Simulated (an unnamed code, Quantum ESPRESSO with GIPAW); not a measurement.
# C_Q, η_Q and the second-order shift of 23Na in Na3MoO3F3

A plane-wave PAW calculation (PBEsol, the unnamed code) gives this electric field gradient, in 10²¹ V/m² and Cartesian axes, at one Na site of Na3MoO3F3 (atom 4; NaF3O3; site symmetry 3):

```
     -0.0579        0.0000        0.0000
      0.0000       -0.0579        0.0000
      0.0000        0.0000        0.1159
```

23Na has spin 3/2, Q = 0.104 barn and |γ|/2π = 11.2688 MHz/T. The cell is the R3 form of a database entry, atoms relaxed, static and at 0 K. The PAW files were made for PBE.

**Task.** Find C_Q, η_Q and ν_Q, and the shift and width of the central transition under fast MAS at 16.4 T and 20 T.

1. The tensor is symmetric and traceless. Its eigenvalues, ordered by size, are V_xx = -0.0579, V_yy = -0.0579 and V_zz = 0.1159.

2. η_Q = (V_xx − V_yy)/V_zz = 0.000.

3. C_Q = eQV_zz/h. One unit of 10²¹ V/m² with one barn gives 24.18 MHz, so C_Q = 24.18 × 0.104 × 0.1159 = 0.291 MHz. A spectrum shows its size, not its sign.

4. ν_Q = 3C_Q/[2I(2I−1)] = 0.146 MHz in size, and P_Q = |C_Q|√(1 + η²/3) = 0.291 MHz.

5. The resonances lie at ν0 = 184.81 and 225.38 MHz, so ν_Q/ν0 is 0.001 at most and second order holds. The centre of gravity moves by δ_Q = −(3/40)(P_Q/ν0)² F × 10⁶ ppm, with F = [I(I+1) − 3/4]/[I²(2I−1)²] = 0.3333: -0.0622 ppm at 16.4 T and -0.0418 ppm at 20 T.

6. Summing the second-order term over orientations gives a full width of 0.133 ppm (0.025 kHz) and 0.0896 ppm (0.020 kHz). In ppm both fall as 1/B²: (16.4/20)² = 0.672. The spinning rate must pass the static width for this shape to show cleanly.

Measured cost: 3.1 s on 4 threads of Arm Neoverse V1, shared host (unnamed code, SCF and fields at the nuclei, PBEsol, Na3MoO3F3, 10 atoms, k-mesh 4×4×4, cutoff 420 eV).

[Banner, clock, file and message-heading lines were taken out of the pw.x and gipaw.x logs.]

[Logs are printed without paths, hosts, clocks, repeated set-up lines and the standing remarks that a program may print on its own settings, such as how far it seeks lower states.]

[Hosts, paths, dates, database ids (printed as entryN), source tags and the programs' standing remarks are cut or masked in the printed files.]

[This study's Quantum ESPRESSO runs used a patched development version (8.0dev).]
